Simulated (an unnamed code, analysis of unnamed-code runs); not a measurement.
## The self-interstitial H_i (6-fold void) in AlH3 (R-3c) at charge +1

How does the lattice of AlH3 (R-3c) respond to H_i (6-fold void) at charge +1, and which states lie at the filling edge? The model is a cell of 64 host atoms with 1 H put in.

Main program and level: unnamed code; plane-wave PAW DFT, r2SCAN; relaxation and single points of a defect supercell at fixed charge in a uniform background.

### 1. Set-up

The cell holds 65 atoms: 16 Al and 49 H. Cell: a = 9.361 Å, b = 9.361 Å, c = 9.361 Å, α = 56.5°, β = 56.5°, γ = 56.5°. It derives from AlH3 (space group R-3c). Nearest the centre at fractional (0.091, 0.091, 0.091): H65 at 0.00 Å, H16 at 1.81 Å, H36 at 1.81 Å, H19 at 1.81 Å, H37 at 1.84 Å, H22 at 1.84 Å, H15 at 1.84 Å, Al2 at 2.13 Å. The cell carries charge +1.

The host's dielectric constants go in as inputs: (5.03, 5.03, 5.22) for the electrons alone, (11.55, 11.55, 14.49) with the ions, computed on the host (DFPT, PBEsol, on the LDA cell), and a cell off the functional's own equilibrium shifts the ionic part.

The cell's shortest repeat is 8.9 Å.

### 2. Relaxation, r2SCAN

Random displacements of about 0.05 Å break the site symmetry at the start, so that the relaxation can reach a distorted minimum if there is one. Forces are taken at the zone centre alone. The cell holds 1 electron fewer than the neutral one, with a uniform background that keeps it neutral on the whole.

qp1.relax_smeared/input.yaml

```yaml
crystal:
  lattice:
    - [4.43078852, 2.55811698, 7.83939977]
    - [-4.43078852, 2.55811698, 7.83939977]
    - [0.0, -5.11623385, 7.8393998]
  atoms:
    - { symbol: Al, position: [0.25, 0.25, 0.25] }
    - { symbol: Al, position: [0.0, 0.0, 0.0] }
    - { symbol: H, position: [0.18873475, 0.375, 0.06126525] }
    - { symbol: H, position: [0.375, 0.06126525, 0.18873475] }
    - { symbol: H, position: [0.43873475, 0.31126525, 0.125] }
    - { symbol: H, position: [0.125, 0.43873475, 0.31126525] }
    - { symbol: H, position: [0.31126525, 0.125, 0.43873475] }
    - { symbol: H, position: [0.06126525, 0.18873475, 0.375] }
    - { symbol: Al, position: [0.25, 0.25, 0.75] }
    - { symbol: Al, position: [0.0, 0.0, 0.5] }
    - { symbol: H, position: [0.18873475, 0.375, 0.56126525] }
    - { symbol: H, position: [0.375, 0.06126525, 0.68873475] }
    - { symbol: H, position: [0.43873475, 0.31126525, 0.625] }
    - { symbol: H, position: [0.125, 0.43873475, 0.81126525] }
    - { symbol: H, position: [0.31126525, 0.125, 0.93873475] }
    - { symbol: H, position: [0.06126525, 0.18873475, 0.875] }
    - { symbol: Al, position: [0.25, 0.75, 0.25] }
    - { symbol: Al, position: [0.0, 0.5, 0.0] }
    - { symbol: H, position: [0.18873475, 0.875, 0.06126525] }
    - { symbol: H, position: [0.375, 0.56126525, 0.18873475] }
    - { symbol: H, position: [0.43873475, 0.81126525, 0.125] }
    - { symbol: H, position: [0.125, 0.93873475, 0.31126525] }
    - { symbol: H, position: [0.31126525, 0.625, 0.43873475] }
    - { symbol: H, position: [0.06126525, 0.68873475, 0.375] }
    - { symbol: Al, position: [0.25, 0.75, 0.75] }
    - { symbol: Al, position: [0.0, 0.5, 0.5] }
    - { symbol: H, position: [0.18873475, 0.875, 0.56126525] }
    - { symbol: H, position: [0.375, 0.56126525, 0.68873475] }
    - { symbol: H, position: [0.43873475, 0.81126525, 0.625] }
    - { symbol: H, position: [0.125, 0.93873475, 0.81126525] }
    - { symbol: H, position: [0.31126525, 0.625, 0.93873475] }
    - { symbol: H, position: [0.06126525, 0.68873475, 0.875] }
    - { symbol: Al, position: [0.75, 0.25, 0.25] }
    - { symbol: Al, position: [0.5, 0.0, 0.0] }
    - { symbol: H, position: [0.68873475, 0.375, 0.06126525] }
    - { symbol: H, position: [0.875, 0.06126525, 0.18873475] }
    - { symbol: H, position: [0.93873475, 0.31126525, 0.125] }
    - { symbol: H, position: [0.625, 0.43873475, 0.31126525] }
    - { symbol: H, position: [0.81126525, 0.125, 0.43873475] }
    - { symbol: H, position: [0.56126525, 0.18873475, 0.375] }
    - { symbol: Al, position: [0.75, 0.25, 0.75] }
    - { symbol: Al, position: [0.5, 0.0, 0.5] }
    - { symbol: H, position: [0.68873475, 0.375, 0.56126525] }
    - { symbol: H, position: [0.875, 0.06126525, 0.68873475] }
    - { symbol: H, position: [0.93873475, 0.31126525, 0.625] }
    - { symbol: H, position: [0.625, 0.43873475, 0.81126525] }
    - { symbol: H, position: [0.81126525, 0.125, 0.93873475] }
    - { symbol: H, position: [0.56126525, 0.18873475, 0.875] }
    - { symbol: Al, position: [0.75, 0.75, 0.25] }
    - { symbol: Al, position: [0.5, 0.5, 0.0] }
    - { symbol: H, position: [0.68873475, 0.875, 0.06126525] }
    - { symbol: H, position: [0.875, 0.56126525, 0.18873475] }
    - { symbol: H, position: [0.93873475, 0.81126525, 0.125] }
    - { symbol: H, position: [0.625, 0.93873475, 0.31126525] }
    - { symbol: H, position: [0.81126525, 0.625, 0.43873475] }
    - { symbol: H, position: [0.56126525, 0.68873475, 0.375] }
    - { symbol: Al, position: [0.75, 0.75, 0.75] }
    - { symbol: Al, position: [0.5, 0.5, 0.5] }
    - { symbol: H, position: [0.68873475, 0.875, 0.56126525] }
    - { symbol: H, position: [0.875, 0.56126525, 0.68873475] }
    - { symbol: H, position: [0.93873475, 0.81126525, 0.625] }
    - { symbol: H, position: [0.625, 0.93873475, 0.81126525] }
    - { symbol: H, position: [0.81126525, 0.625, 0.93873475] }
    - { symbol: H, position: [0.56126525, 0.68873475, 0.875] }
    - { symbol: H, position: [0.090567, 0.090567, 0.090567] }
  host:
    repeats: [2, 2, 2]
    atoms:
      - { symbol: Al, position: [0.5, 0.5, 0.5] }
      - { symbol: Al, position: [0.0, 0.0, 0.0] }
      # ... 6 more atoms of the perfect host
total_charge: 1
basis:
  ecutwfc: 500
  xc_grid: 2
hamiltonian:
  xc: r2scan
  pseudopotentials: { kind: paw, paw: { folder: soft_1 } }
kpoints:
  mp_grid: { grid: [1, 1, 1] }
scf:
  occupations: { method: fermi_dirac, width: 0.01 }
  max_iter: 100
output:
  forces: true
  charged_corrections:
    epsilon: [5.03, 5.03, 5.22]
    static_epsilon: [11.55, 11.55, 14.49]
    defect_position: [0.090567, 0.090567, 0.090567]
relax:
  f_tol: 0.01
  max_steps: 80
  random_displacement: { amplitude: 0.05, seed: 4516 }
checkpoint:
  write: "../qp1.relax_smeared.run"
  compress: false
  write_wavefunctions: true
  write_every: 100000
```

The run is started by

```
> dft run input.yaml --threads 4 --pin off --max-ram 7536MiB --backend cpu --events-out ev --progress --plain --runs-dir out
```

Numbers of over 12 decimals in the logs are rounded to 6 here.

Log:

```text
[... repeated set-up lines and file paths are left out, and long positions are rounded to six places ...]
Engine: dft, aarch64-unknown-linux-gnu
Pseudopotentials: kind: paw
Pseudopotential: Al, paw, valence charge 3, recommended cutoff 500 eV (meta_gga), soft_1/Al.paw
Pseudopotential: H, paw, valence charge 1, recommended cutoff 500 eV (meta_gga), soft_1/H.paw
Functional definition: r2SCAN
  parameter k0 = 0.174
  parameter k1 = 0.065
  parameter a1 = 4.9479
  exchange = r2scan_x(k0 = k0, k1 = k1, a1 = a1)
  correlation = r2scan_c
Crystal: 65 atoms, lattice volume = 533.133 Å³
Basis set: ecut = 500 eV, 13517 PW (Γ), exchange–correlation on 144×144×144 points (8 copies of the dense FFT grid, shifted against one another)
Bands: 113, of which v1, the nominal top of the filled ones, is band 48 counted from 1 (47 counted from 0)
Symmetry: 1 space group operations
k-points: 1
Non-local potential: Al, projectors of the file, l = 0: 2, l = 1: 2, l = 2: 1
Non-local potential: H, projectors of the file, l = 0: 2, l = 1: 1
PAW form: soft (Blöchl's): semilocal exchange-correlation on the pseudo side does not see the compensation charge
PAW frozen core: Al, regenerated for the run's functional (the file was generated under x = pbe(κ = 0.804, μ = 0.219515), c = pbe(β = 0.066725))
PAW one-centre angular grid: Al, 302 points (default); XC on 160 Gauss nodes
PAW one-centre angular grid: H, 302 points (default); XC on 160 Gauss nodes
Initial density: superposition of atomic densities (chi_scale 0.1, normalization cell, long waves kept (reshape's long-wave potential 0.03 eV rms))
Initial wavefunctions: pseudopotential atomic-orbital guess
Functional: x = r2scan, c = r2scan; τ floored in thin density (d = 2e-4 eV/Å³)
SCF iter   1: F=—  HF=-9434.834503 eV  |F-HF|=—  |Δ(HF+E_count)|=         —  Δρ=9.37e-2  dr2=3.58e1  dr2_τ=3.35e-1  ethr=3.10e-3  ⟨swp⟩=6.0  Hψ=566  notcnv=0  defer=30
preconditioner: auto → Resta (q_TF=auto, 2.050 Å⁻¹)  ε∞=2.6  [insulator: Δε(μ)=2.827 eV  Ē_g=12.602 eV  σ=0.010 eV  W_gap=1.00  n_scr=70 (ndim 8)  ℏωp=15.8 eV  f_vac=0.000  D(μ)=0.00/eV (n_scr^D=0)  ε∞_Penn≈2.6]
SCF iter   2: F=—  HF=-9431.012173 eV  |F-HF|=—  |Δ(HF+E_count)|=    3.82e0  Δρ=4.74e-2  dr2=9.44e0  dr2_τ=1.90e-1  ethr=3.10e-3  ⟨swp⟩=3.0  Hψ=186  notcnv=0  defer=57
SCF iter   3: F=—  HF=-9430.064207 eV  |F-HF|=—  |Δ(HF+E_count)|=   9.48e-1  Δρ=4.29e-3  dr2=9.17e-2  dr2_τ=4.17e-3  ethr=3.10e-3  ⟨swp⟩=2.0  Hψ=111  notcnv=0  defer=57
SCF iter   4: F=—  HF=-9430.100923 eV  |F-HF|=—  |Δ(HF+E_count)|=   3.67e-2  Δρ=1.74e-3  dr2=9.33e-3  dr2_τ=8.06e-4  ethr=9.55e-5  ⟨swp⟩=3.0  Hψ=112  notcnv=0  defer=57
SCF iter   5: F=—  HF=-9430.108154 eV  |F-HF|=—  |Δ(HF+E_count)|=   7.23e-3  Δρ=2.74e-4  dr2=6.96e-4  dr2_τ=9.79e-6  ethr=9.72e-6  ⟨swp⟩=3.0  Hψ=186  notcnv=0  defer=57
SCF iter   6: F=—  HF=-9430.108269 eV  |F-HF|=—  |Δ(HF+E_count)|=   1.15e-4  Δρ=4.24e-5  dr2=1.40e-5  dr2_τ=1.97e-7  ethr=7.25e-7  ⟨swp⟩=3.0  Hψ=103  notcnv=0  defer=57
SCF iter   7: F=-9430.108274 eV  HF=-9430.108275 eV  |F-HF|=6.57e-7  |Δ(HF+E_count)|=   5.98e-6  Δρ=1.32e-5  dr2=1.39e-6  dr2_τ=1.64e-8  ethr=2.60e-9  ⟨swp⟩=4.0  Hψ=261  notcnv=0
SCF 1 converged in 7 iterations: F = -9430.108274 eV  dr2 = 1.39e-6
  greatest PAW one-centre occupation: 0.386 electrons in one spin orbital (limit 2), on the H atom at site 2 (counted from 0), in its partial waves of l = 0
relax step   1: F+E_penalty+E_count = -9430.10827440 eV  Δ(F+E_penalty+E_count) = +0.000e0 eV  max|allowed force component| = 1.036e0 eV/Å  Δτ_max = 0.0000 Å  (7 SCF iters, dr2 threshold 2.50e-6 eV, accepted)
[... the SCF cycles and remarks between the steps are left out from here to the last step ...]
relax step   2: F+E_penalty+E_count = -9431.09250229 eV  Δ(F+E_penalty+E_count) = -9.842e-1 eV  max|allowed force component| = 4.719e-1 eV/Å  Δτ_max = 0.1979 Å  (5 SCF iters, dr2 threshold 6.70e-5 eV, accepted)
relax step   3: F+E_penalty+E_count = -9431.42645580 eV  Δ(F+E_penalty+E_count) = -3.340e-1 eV  max|allowed force component| = 9.191e-1 eV/Å  Δτ_max = 0.1925 Å  (5 SCF iters, dr2 threshold 1.39e-5 eV, accepted)
relax step   4: F+E_penalty+E_count = -9431.70274204 eV  Δ(F+E_penalty+E_count) = -2.763e-1 eV  max|allowed force component| = 1.064e0 eV/Å  Δτ_max = 0.2000 Å  (5 SCF iters, dr2 threshold 1.00e-4 eV, accepted)
relax step   5: F+E_penalty+E_count = -9432.22272538 eV  Δ(F+E_penalty+E_count) = -5.200e-1 eV  max|allowed force component| = 1.157e0 eV/Å  Δτ_max = 0.1954 Å  (5 SCF iters, dr2 threshold 1.00e-4 eV, accepted)
relax step   6: F+E_penalty+E_count = -9432.53450486 eV  Δ(F+E_penalty+E_count) = -3.118e-1 eV  max|allowed force component| = 1.734e0 eV/Å  Δτ_max = 0.1956 Å  (5 SCF iters, dr2 threshold 1.00e-4 eV, accepted)
relax step   7: F+E_penalty+E_count = -9432.92355534 eV  Δ(F+E_penalty+E_count) = -3.891e-1 eV  max|allowed force component| = 6.243e-1 eV/Å  Δτ_max = 0.1948 Å  (5 SCF iters, dr2 threshold 1.00e-4 eV, accepted)
relax step   8: F+E_penalty+E_count = -9433.11625315 eV  Δ(F+E_penalty+E_count) = -1.927e-1 eV  max|allowed force component| = 4.033e-1 eV/Å  Δτ_max = 0.1678 Å  (5 SCF iters, dr2 threshold 5.05e-5 eV, accepted)
relax step   9: F+E_penalty+E_count = -9433.19158449 eV  Δ(F+E_penalty+E_count) = -7.533e-2 eV  max|allowed force component| = 8.089e-1 eV/Å  Δτ_max = 0.1944 Å  (5 SCF iters, dr2 threshold 2.11e-5 eV, accepted)
relax step  10: F+E_penalty+E_count = -9433.29463855 eV  Δ(F+E_penalty+E_count) = -1.031e-1 eV  max|allowed force component| = 1.938e-1 eV/Å  Δτ_max = 0.2000 Å  (5 SCF iters, dr2 threshold 1.00e-4 eV, accepted)
relax step  11: F+E_penalty+E_count = -9433.31736996 eV  Δ(F+E_penalty+E_count) = -2.273e-2 eV  max|allowed force component| = 2.562e-1 eV/Å  Δτ_max = 0.2000 Å  (5 SCF iters, dr2 threshold 2.35e-6 eV, accepted)
relax step  12: F+E_penalty+E_count = -9433.33349658 eV  Δ(F+E_penalty+E_count) = -1.613e-2 eV  max|allowed force component| = 4.260e-2 eV/Å  Δτ_max = 0.0544 Å  (5 SCF iters, dr2 threshold 4.10e-6 eV, accepted)
relax step  13: F+E_penalty+E_count = -9433.33538384 eV  Δ(F+E_penalty+E_count) = -1.887e-3 eV  max|allowed force component| = 1.591e-2 eV/Å  Δτ_max = 0.0435 Å  (5 SCF iters, dr2 threshold 1.13e-7 eV, accepted)
SCF iter   1: F=—  HF=-9433.335691 eV  |F-HF|=—  |Δ(HF+E_count)|=         —  Δρ=5.12e-4  dr2=9.47e-4  dr2_τ=4.48e-5  ethr=9.36e-6  ⟨swp⟩=4.0  Hψ=239  notcnv=0  defer=58
SCF iter   2: F=—  HF=-9433.335602 eV  |F-HF|=—  |Δ(HF+E_count)|=   8.91e-5  Δρ=2.73e-4  dr2=2.57e-4  dr2_τ=5.42e-6  ethr=9.87e-7  ⟨swp⟩=1.0  Hψ=130  notcnv=0  defer=58
SCF iter   3: F=—  HF=-9433.335586 eV  |F-HF|=—  |Δ(HF+E_count)|=   1.61e-5  Δρ=1.45e-5  dr2=1.04e-6  dr2_τ=2.61e-8  ethr=2.67e-7  ⟨swp⟩=3.0  Hψ=104  notcnv=0  defer=58
SCF iter   4: F=—  HF=-9433.335690 eV  |F-HF|=—  |Δ(HF+E_count)|=   1.04e-4  Δρ=3.86e-6  dr2=6.70e-8  dr2_τ=1.82e-9  ethr=1.04e-10  ⟨swp⟩=5.0  Hψ=267  notcnv=0
SCF iter   5: F=-9433.335690 eV  HF=-9433.335690 eV  |F-HF|=1.73e-9  |Δ(HF+E_count)|=   7.20e-8  Δρ=6.57e-7  dr2=1.50e-9  dr2_τ=5.92e-11  ethr=6.98e-11  ⟨swp⟩=2.0  Hψ=233  notcnv=0
SCF 14 converged in 5 iterations: F = -9433.335690 eV  dr2 = 1.50e-9
relax step  14: F+E_penalty+E_count = -9433.33568970 eV  Δ(F+E_penalty+E_count) = -3.059e-4 eV  max|allowed force component| = 6.259e-3 eV/Å  Δτ_max = 0.0087 Å  (5 SCF iters, accepted)
NSCF: frozen V_eff on 1 k-points
the band table was solved once a step of the walk had ended and its energy, with any forces and stress, was formed, with the checks that follow a solve (704 applications of the Hamiltonian). They found nothing against the state; [...]
iter 1 solved again at ethr=1.58e-12 eV; its pass at ethr=3.10e-3 eV (dr2=1.51e-9 eV) is discarded
SCF iter   1: F=—  HF=-9433.335690 eV  |F-HF|=—  |Δ(HF+E_count)|=         —  Δρ=6.57e-7  dr2=1.51e-9  dr2_τ=5.92e-11  ethr=1.58e-12  ⟨swp⟩=1.0  Hψ=314  notcnv=0
SCF iter   2: F=-9433.335690 eV  HF=-9433.335690 eV  |F-HF|=7.02e-10  |Δ(HF+E_count)|=   1.28e-9  Δρ=3.79e-7  dr2=5.04e-10  dr2_τ=1.82e-11  ethr=1.57e-12  ⟨swp⟩=2.0  Hψ=165  notcnv=0
SCF 15 converged in 2 iterations: F = -9433.335690 eV  dr2 = 5.04e-10
NSCF: frozen V_eff on 1 k-points
the band table was solved once a step of the walk had ended and its energy, with any forces and stress, was formed, with the checks that follow a solve (451 applications of the Hamiltonian). They found nothing against the state; [...]
SCF converged after 2 iterations
Free energy (F): -9433.335690 eV
Harris-Foulkes:  -9433.335690 eV  (|F-HF|=7.02e-10)
Internal energy: -9433.335690 eV  (E = F + TS)
E sigma→0 (E₀):  -9433.335690 eV
Fermi energy:    2.448638 eV
--- Per-component energies (eV) ---
  E_band       = -225.741352
  E_kinetic    = 1070.932326
  E_local      = -679.662315  (includes V_loc(G=0)·N_el)
  E_nonlocal   = 164.032462
  E_hartree    = 194.747129
  E_xc         = -1010.522358
  E_vxc        = -1124.117629  (∫ρ·V_xc dr)
  E_paw        = -7627.293081  (= ΣΔE_a)
  E_vpaw       = -92.253585  (= ΣTr[D̂ρ^β])
  E_aug_tail   = -0.004201  (compensation charges beyond the density's cutoff)
  E_vtau       = 45.837330  (kinetic-family band-sum trace: ∫τ·v_τ [+ j·A + Jᵃ·Aᵃ] dr)
  E_ewald      = -1544.603923
  E_core_change = -0.961729  (= ΣΔE_core)
  E_smearing   = -0.000000  (= −TS)
  E_closure    = -0.000000  (closes the sum)
  E_deformation_potential = 10.318794  (in the stress; not in F)
  Σ components = -9433.335690   (vs F -9433.335690, Δ=0.00e0)
--- Forces (eV/Å), atoms counted from 1 ---
  atom   1  Al    -0.00071482     0.00317096     0.00461483
  atom   2  Al    -0.00155624     0.00151250    -0.00294517
  [... 6 atoms left out ...]
  atom   9  Al    -0.00115638     0.00243714    -0.00445005
  [... 5 atoms left out ...]
  atom  15  H      0.00347099    -0.00156572     0.00164153
  atom  16  H      0.00058880    -0.00241608     0.00027052
  atom  17  Al     0.00029615    -0.00350790    -0.00490359
  [... 1 atom left out ...]
  atom  19  H      0.00083560    -0.00113150     0.00337846
  [... 2 atoms left out ...]
  atom  22  H     -0.00144589    -0.00324399    -0.00040718
  [... 13 atoms left out ...]
  atom  36  H      0.00183549    -0.00026409     0.00237842
  atom  37  H      0.00026424    -0.00111602    -0.00090040
  [... 27 atoms left out ...]
  atom  65  H      0.00038604     0.00001156     0.00168617
  max |Σ_I F_I| component: 5.81e-5 eV/Å
--- Charged-cell corrections in eV (Makov–Payne, q = +1.000 e, ε = [11.550, 11.550, 14.490]) ---
  F (periodic)     = -9433.335690  (uncorrected; the corrections below are reported, never added to it)
  E_corr1          = +0.205846  (monopole, q²α_M/2ε̄L, of the cell on which ε is isotropic)
  F Makov-Payne    = -9433.129844  (F + E_corr1; no measured alignment; for a localised charge, not one spread in a band: unchecked)
  no potential alignment in this run, which stands beside a crystal: run the host's input off dft write-host-input, and read the two finished runs by dft place-levels (neither reads a slab, a wire or a sheet, whose cell leaves a vacuum)
--- Band table (eV) ---
  k-point 0: bands = ["-8.1859", "-6.8312", "-5.9511", "-5.6776", [... 105 left out ...] "13.1783", "13.2482", "13.6087", "13.7433"]
--- Relaxed structure (14 steps of the walk, 14 accepted, 0 SCFs on fresh bases) ---
  F+E_penalty+E_count = -9433.33568970 eV   max|allowed force component| = 6.259e-3 eV/Å
  atoms:
    - { symbol: Al, position: [0.250096, 0.251591, 0.247894] }
    - { symbol: Al, position: [-0.000480, 0.001107, -0.002647] }
    [... 6 atoms left out ...]
    - { symbol: Al, position: [0.250218, 0.251448, 0.747104] }
    [... 5 atoms left out ...]
    - { symbol: H, position: [0.308955, 0.124140, 0.939347] }
    - { symbol: H, position: [0.058847, 0.191281, 0.874686] }
    - { symbol: Al, position: [0.274224, 0.716905, 0.234453] }
    [... 1 atom left out ...]
    - { symbol: H, position: [0.196431, 0.867328, 0.056755] }
    [... 2 atoms left out ...]
    - { symbol: H, position: [0.167021, 0.987013, 0.259683] }
    [... 13 atoms left out ...]
    - { symbol: H, position: [0.883028, 0.055649, 0.193160] }
    - { symbol: H, position: [0.940647, 0.309630, 0.124958] }
    [... 27 atoms left out ...]
    - { symbol: H, position: [0.082772, -0.011123, 0.261946] }
```

It took 89 s on 4 threads of Arm Neoverse V1, shared host; peak memory 0.78 GiB.

Step by step:

```csv
step,energy less that of the first step (eV),largest force component (eV/Å)
1,0.0000,1.0357
2,-0.9842,0.4719
3,-1.3182,0.9191
4,-1.5945,1.0638
5,-2.1145,1.1566
6,-2.4262,1.7337
7,-2.8153,0.6243
8,-3.0080,0.4033
9,-3.0833,0.8089
10,-3.1864,0.1938
11,-3.2091,0.2562
12,-3.2252,0.0426
13,-3.2271,0.0159
14,-3.2274,0.0063
```

The atoms that moved most (Å, from the sites as typed, ahead of the random displacement, the mean shift of all atoms taken out):

```csv
atom,dx,dy,dz,length
H65,0.414,-1.156,0.482,1.319
H22,-0.030,0.496,0.300,0.580
Al17,0.252,0.058,-0.194,0.323
Al10,-0.175,-0.190,0.170,0.310
H20,0.210,-0.096,-0.120,0.261
H44,-0.022,-0.231,0.096,0.251
H46,-0.076,0.131,-0.012,0.152
H5,0.072,0.043,-0.068,0.108
```

The largest force component ends at 0.0063 eV/Å, within the tolerance of 0.01 eV/Å. The energy fell by 3.23 eV, counted from the randomly displaced start.

Neighbours of H65 at the end:

```
atom  distance (Å)
 H22         0.768
 H36         1.974
 H19         2.222
Al17         2.222
 H39         2.236
Al10         2.251
 H37         2.378
 H24         2.426
```

Among the atoms that came to bonding distance: H22–H65 0.77 Å (from 1.84).

[end of part 1 of 2]

[Logs are printed without paths, hosts, clocks, repeated set-up lines and the standing remarks that a program may print on its own settings, such as how far it seeks lower states.]

[Hosts, paths, dates, database ids (printed as entryN), source tags and the programs' standing remarks are cut or masked in the printed files.]

[A defect's name tells the site on which it was built; relaxed atoms can leave that site.]

[For some hosts the program warned that the k-mesh of the response run may be too coarse for force constants and the static dielectric constant; such warnings are not shown here.]
